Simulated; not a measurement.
# AlRu (Pm-3m): stress along the axis against strain, fitted and tested on a withheld row

System: AlRu (Pm-3m), 1 Al and 1 Ru in the cell. From the study “AlRu (Pm-3m) under uniaxial strain along [001]”.

Method: DFT PBEsol, scalar-relativistic, plane waves, PAW; PAW set soft_1. Settings shared by all rows: cutoff 420 eV. The runs are without spin polarisation, although the cell has an odd electron count. The PAW files were made for PBE; the program adapts parts of them to the functional of the run, but their partial waves stay those of PBE, an approximation that was not tested in this session. Only the zone centre was solved, so an instability at another wavevector cannot show here.

Stress is positive in compression; energies are extrapolated to zero smearing, and E0 is that at rest; the edges not held and the atoms are relaxed in each cell; all runs use 16×16×16 k points and Methfessel-Paxton smearing of 0.2 eV.

Computed values, one withheld:

```
strain (%)  stress along the axis (GPa)
        -4                        10.55
        -3                            ?
        -2                         4.92
        -1                         2.39
         0                         0.00
         1                        -2.27
         2                        -4.40
         3                        -6.41
         4                        -8.30
```

Choose a law, fit it, and give the withheld stress along the axis (strain = -3 %).

**Law.** Hooke's law makes the stress proportional to the strain at first, and higher-order elasticity bends the line, so a cubic is fitted; stress is positive in compression. In symbols, σ = c0 + c1 x + c2 x² + c3 x³, x in %, with stress along the axis in GPa.

**Fit.** Least squares on 8 rows gives c0 = -0.013422, c1 = -2.3246, c2 = 0.070882 and c3 = -0.001991.

```
strain (%)  computed     fit  computed − fit
        -4     10.55  10.547           0.003
        -2      4.92   4.935          -0.015
        -1      2.39   2.384           0.006
         0      0.00  -0.013           0.013
         1     -2.27  -2.269          -0.001
         2     -4.40  -4.395          -0.005
         3     -6.41  -6.403          -0.007
         4     -8.30  -8.305           0.005
```

The slope at zero strain gives a Young’s modulus of −100 c1 = 232 GPa along [001].

**Prediction.** At strain = -3 % the law predicts 7.652 GPa. The computed value is 7.62 GPa, 0.032 below the prediction (0.4 % of it). The row lies between fitted rows, so this is an interpolation. The miss is 3.8 times the rms residual of the fit, 0.008.

Wall times in the study that this comes from, which may hold more runs than are used here (PBEsol, AlRu, 2 atoms, cutoff 420 eV), all on 4 threads of Intel Xeon Platinum 8488C (Sapphire Rapids), shared host:

| run | k-mesh | runs | wall time |
| --- | --- | --- | --- |
| cell relaxation | 14×14×14 | 1 | 2.4 s |
| cell relaxation | 16×16×16 | 9 | 2.8 to 6.6 s each |
| DFPT phonons | 16×16×16 | 9 | 7.7 to 20 s each |

[Logs are printed without paths, hosts, clocks, repeated set-up lines and the standing remarks that a program may print on its own settings, such as how far it seeks lower states.]

[Hosts, paths, dates, database ids (printed as entryN), source tags and the programs' standing remarks are cut or masked in the printed files.]
